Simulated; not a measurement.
# GaN: what the settings do to the optical spectrum, part 2 of 2

How far do the settings move the optical read-outs of GaN? The cell comes from an older database entry, whose edges can differ from later determinations, mostly by under a per cent.

DFT, PBE, plane-wave PAW, default files, scalar-relativistic, independent-particle optical response without local fields.

So far, electronic dielectric constant ε∞, mean over x, y and z (by symmetry where fewer were run): step 2 (spectrum) 5.92.

The database entry behind the starting cell differs from later determinations by our own check (about 0.3 % short, ideal inner coordinate), so it need not match the best structure at ambient conditions.

In doubt: masses and optical values from hybrid runs of this build are listed as unsure, which bears on optical spectra.

## Step 6: Functional LDA

The cell stays as it is, so only the potential changes with the functional.

This step: DFT, LDA, plane-wave PAW, default files, scalar-relativistic, independent-particle optical response without local fields.

Contents of input.yaml:

```yaml
crystal:
  lattice:
    - [3.18, 0.0, 0.0]
    - [-1.59, 2.753960784, 0.0]
    - [0.0, 0.0, 5.166]
  atoms:
    - { symbol: Ga, position: [0.6666666667, 0.3333333333, 0.5] }
    - { symbol: Ga, position: [0.3333333333, 0.6666666667, 0.0] }
    - { symbol: "N", position: [0.6666666667, 0.3333333333, 0.875] }
    - { symbol: "N", position: [0.3333333333, 0.6666666667, 0.375] }
kpoints:
  mp_grid: { grid: [8, 8, 5] }
scf:
  occupations: { method: fixed }
hamiltonian:
  xc: lda
  pseudopotentials: { kind: paw }
output:
  optics:
    e_range: [0, 20]
    de: 0.05
    sigma: 0.1
    nscf_kmesh: { grid: [12, 12, 6] }
    bands: { spectra_wanted_up_to: 20 }
```

Launch:

```bash
$ dft run input.yaml --threads 4 --pin off --max-ram 8192MiB --backend cpu --events-out ev --progress --plain --runs-dir out
```

Numbers of over 12 decimals in the logs are rounded to 6 here.

The log of the run:

```text
[...]
Crystal: 4 atoms, lattice volume = 45.242 Å³
Basis set: ecut = 420 eV, 881 PW (Γ)
Bands: 22, of which v1, the nominal top of the filled ones, is band 18 counted from 1 (17 counted from 0)
[...]
k-points: 30 of 320 (time reversal used)
[...]
SCF 1 converged in 9 iterations: F = -8164.172539 eV  dr2 = 3.36e-12
[...]
SCF converged after 9 iterations
Free energy (F): -8164.172539 eV
[...]
Fermi energy:    9.481835 eV
[...]
(head of the table of spectra)
# eps_inf(xx yy zz) = 5.990350 5.990350 6.096344
# eps_inf_bands = all
# eps_inf_summed_bands(xx yy zz) = 5.894223 5.894223 6.000649
# eps_inf_completed(xx yy zz) = 5.990350 5.990350 6.096344
# k_sum = mesh_cells
# eps2_relative_error = 0.0004
# eps_inf_relative_error = 0.0037
# f_sum_n_eff(xx yy zz) = 16.009056 16.009056 16.032310 of n_electrons = 36.000000
# f_sum_n_eff_momentum_only(xx yy zz) = 14.796974 14.796974 14.769072
# n_bands = 44
# n_bands_set_by = photon_energy
# valid_up_to_ev = 32.168841
# evaluated_top_ev = 51.850000
# all_electron_strengths = true
# band_completion = completed
# lanczos_steps = 7
# wanted_up_to_ev = 20.000000
# change_inside_cells = 0.0007 (estimated)
```

Elapsed: 35 s, on 4 threads of Arm Neoverse V2, shared host; peak memory 0.96 GiB.

This step gave:

```
electronic dielectric constant ε∞, mean over x, y and z (by symmetry where fewer were run)                                                          : 6.026
absorption onset, first axis (α over 10⁴ cm⁻¹, or the direct gap if that lies higher)                                                               : 1.994 eV
main peak of Im epsilon, first axis                                                                                                                 : 7.742 eV
photocurrent from vertical transitions in a film 500 nm thick on a perfect mirror (two passes), AM1.5G, no front reflection, all carriers collected : 14.35 mA/cm²
least direct gap on the mesh                                                                                                                        : 1.973 eV
spectra valid up to                                                                                                                                 : 32.17 eV
program's estimate of the k-sum error in Im epsilon                                                                                                 : 0.04 %
electrons in the f-sum                                                                                                                              : 16.01
```

The Im ε, E ∥ x or y has structure finer than the step of the table below, so its rows give means over 0.5 eV, whole bins alone (the curve runs from 0 to 20 eV). Peaks (eV: height): base run 6.60: 8.33, 7.85: 9.03, 9.05: 7.44, 11.00: 7.56; functional LDA 6.50: 8.74, 7.75: 9.48, 8.90: 7.51, 10.85: 7.55.

The runs together, line E ∥ x or y. Table of Im ε, E ∥ x or y by photon energy; means over each step:

```
photon energy (eV)  base run  functional LDA
               1.5    1.6e-5          1.1e-5
               2.0     0.358           0.346
               2.5      1.07            1.07
               3.0      1.28            1.29
               3.5      1.40            1.42
               4.0      1.52            1.54
               4.5      1.71            1.76
               5.0      2.20            2.41
               5.5      4.81            5.52
               6.0      6.02            5.97
               6.5      7.35            8.03
               7.0      6.63            6.54
               7.5      6.59            7.67
               8.0      8.60            8.41
               8.5      5.65            5.70
               9.0      6.71            6.99
               9.5      6.32            6.28
              10.0      4.97            4.58
              10.5      4.60            5.33
              11.0      6.97            7.33
              11.5      6.84            6.45
              12.0      5.08            4.56
              12.5      3.38            3.02
              13.0      2.26            2.19
              13.5      1.97            1.92
              14.0      1.86            1.81
              14.5      1.52            1.42
              15.0      1.21            1.15
              15.5      1.04           0.988
              16.0     0.840           0.786
              16.5     0.750           0.810
              17.0     0.907           0.835
              17.5     0.701           0.658
              18.0     0.714           0.699
              18.5     0.686           0.700
              19.0     0.638           0.632
              19.5     0.548           0.559
```

ε∞ goes from 5.92 to 6.03, the least direct gap goes from 1.96 to 1.97 eV, the onset goes from 1.98 to 1.99 eV and the main peak goes from 7.87 to 7.74 eV, at about the same cost.

## Step 7: Functional PBEsol

Another local or semilocal functional on the same cell shows how much of the result is the choice of functional.

This step: DFT, PBEsol, plane-wave PAW, default files, scalar-relativistic, independent-particle optical response without local fields.

input.yaml, as its differences from that of step 6:

```diff
@@ -15,3 +15,3 @@
 hamiltonian:
-  xc: lda
+  xc: pbesol
   pseudopotentials: { kind: paw }
```

The log of the run:

```text
[...]
Crystal: 4 atoms, lattice volume = 45.242 Å³
Basis set: ecut = 420 eV, 881 PW (Γ)
Bands: 22, of which v1, the nominal top of the filled ones, is band 18 counted from 1 (17 counted from 0)
[...]
k-points: 30 of 320 (time reversal used)
[...]
SCF 1 converged in 9 iterations: F = -8245.691274 eV  dr2 = 2.67e-12
[...]
SCF converged after 9 iterations
Free energy (F): -8245.691274 eV
[...]
Fermi energy:    9.711730 eV
[...]
(head of the table of spectra)
# eps_inf(xx yy zz) = 6.010504 6.010504 6.127778
# eps_inf_bands = all
# eps_inf_summed_bands(xx yy zz) = 5.914832 5.914832 6.032550
# eps_inf_completed(xx yy zz) = 6.010504 6.010504 6.127778
# k_sum = mesh_cells
# eps2_relative_error = 0.0004
# eps_inf_relative_error = 0.0037
# f_sum_n_eff(xx yy zz) = 16.024398 16.024398 16.046715 of n_electrons = 36.000000
# f_sum_n_eff_momentum_only(xx yy zz) = 14.788377 14.788377 14.761008
# n_bands = 44
# n_bands_set_by = photon_energy
# valid_up_to_ev = 32.178810
# evaluated_top_ev = 51.950000
# all_electron_strengths = true
# band_completion = completed
# lanczos_steps = 7
# wanted_up_to_ev = 20.000000
# change_inside_cells = 0.0007 (estimated)
```

The job ended after 35 s (4 threads; peak memory 0.96 GiB; 2.3 min of CPU time).

Numbers from this step:

* electronic dielectric constant ε∞, mean over x, y and z (by symmetry where fewer were run): 6.050
* absorption onset, first axis (α over 10⁴ cm⁻¹, or the direct gap if that lies higher): 1.929 eV
* main peak of Im epsilon, first axis: 7.758 eV
* photocurrent from vertical transitions in a film 500 nm thick on a perfect mirror (two passes), AM1.5G, no front reflection, all carriers collected: 15.82 mA/cm²
* least direct gap on the mesh: 1.907 eV
* spectra valid up to: 32.18 eV
* electrons in the f-sum: 16.02

The Im ε, E ∥ x or y has structure finer than the step of the table below, so its rows give means over 0.5 eV, whole bins alone (the curve runs from 0 to 20 eV). Peaks (eV: height): base run 6.60: 8.33, 7.85: 9.03, 9.05: 7.44, 11.00: 7.56; functional PBEsol 5.60: 6.76, 6.50: 8.68, 7.75: 9.25, 8.95: 7.36, 10.90: 7.64.

The runs together, line E ∥ x or y. Table of Im ε, E ∥ x or y by photon energy; means over each step:

```
photon energy (eV)  base run  functional PBEsol
               1.5    1.6e-5             2.1e-4
               2.0     0.358              0.470
               2.5      1.07               1.12
               3.0      1.28               1.32
               3.5      1.40               1.43
               4.0      1.52               1.56
               4.5      1.71               1.77
               5.0      2.20               2.40
               5.5      4.81               5.53
               6.0      6.02               5.97
               6.5      7.35               7.96
               7.0      6.63               6.54
               7.5      6.59               7.48
               8.0      8.60               8.38
               8.5      5.65               5.51
               9.0      6.71               6.83
               9.5      6.32               6.26
              10.0      4.97               4.77
              10.5      4.60               5.02
              11.0      6.97               7.27
              11.5      6.84               6.68
              12.0      5.08               4.73
              12.5      3.38               3.16
              13.0      2.26               2.24
              13.5      1.97               1.96
              14.0      1.86               1.82
              14.5      1.52               1.46
              15.0      1.21               1.18
              15.5      1.04              1.000
              16.0     0.840              0.809
              16.5     0.750              0.786
              17.0     0.907              0.867
              17.5     0.701              0.695
              18.0     0.714              0.713
              18.5     0.686              0.693
              19.0     0.638              0.618
              19.5     0.548              0.542
```

ε∞ goes from 5.92 to 6.05, the least direct gap goes from 1.96 to 1.91 eV, the onset goes from 1.98 to 1.93 eV and the main peak goes from 7.87 to 7.76 eV, at about the same cost.

## Step 8: Cost and result

Times are for 4 threads of Arm Neoverse V2, shared host. Results by setting:

```
no.                                                        run  electronic dielectric constant ε∞, mean over x, y and z (by symmetry where fewer were run)  least direct gap on the mesh (eV)    time  memory (GiB)
  1                                                   spectrum                                                                                       5.919                              1.964    35 s          0.97
  2  base functional on a coarse mesh, 8×8×5 (k not converged)                                                                                       5.896                              1.963   1.9 s          0.31
  3                             hybrid HSE06 (k not converged)                                                                                       4.588                              3.234  15 min           1.0
  4                                          functional r2SCAN                                                                                       5.347                              2.383    45 s           1.1
  5                                             functional LDA                                                                                       6.026                              1.973    35 s          0.96
  6                                          functional PBEsol                                                                                       6.050                              1.907    35 s          0.96
```

## Step 9: Summary of results

- electronic dielectric constant ε∞, mean over x, y and z (by symmetry where fewer were run) (independent particles): 5.92
- absorption onset, first axis (α over 10⁴ cm⁻¹, or the direct gap if that lies higher): 1.98 eV
- main peak of Im epsilon, first axis: 7.87 eV
- photocurrent from vertical transitions in a film 500 nm thick on a perfect mirror (two passes), AM1.5G, no front reflection, all carriers collected: 14.5 mA/cm²

What this shows: ε∞ moves most in “hybrid HSE06, against base functional on a coarse mesh, 8×8×5” (-22 %), “functional r2SCAN” (-10 %) and “functional PBEsol” (+2 %). The absorption coefficient passes 10⁴ cm⁻¹ at 1.98 eV, inside the visible range. Across the runs of step 8 the electronic dielectric constant ε∞, mean over x, y and z (by symmetry where fewer were run) runs from 4.59 (hybrid HSE06 (k not converged)) to 6.05 (functional PBEsol), while the wall time spans a factor of 467. Excitons and phonon-assisted transitions are missing, and so are local fields; PBE gaps are as a rule too small, which pulls the onset down and ε∞ up. In the base run ε includes the program's bounded estimate of what the bands above those summed add.

[Logs are printed without paths, hosts, clocks, repeated set-up lines and the standing remarks that a program may print on its own settings, such as how far it seeks lower states.]

[Hosts, paths, dates, database ids (printed as entryN), source tags and the programs' standing remarks are cut or masked in the printed files.]
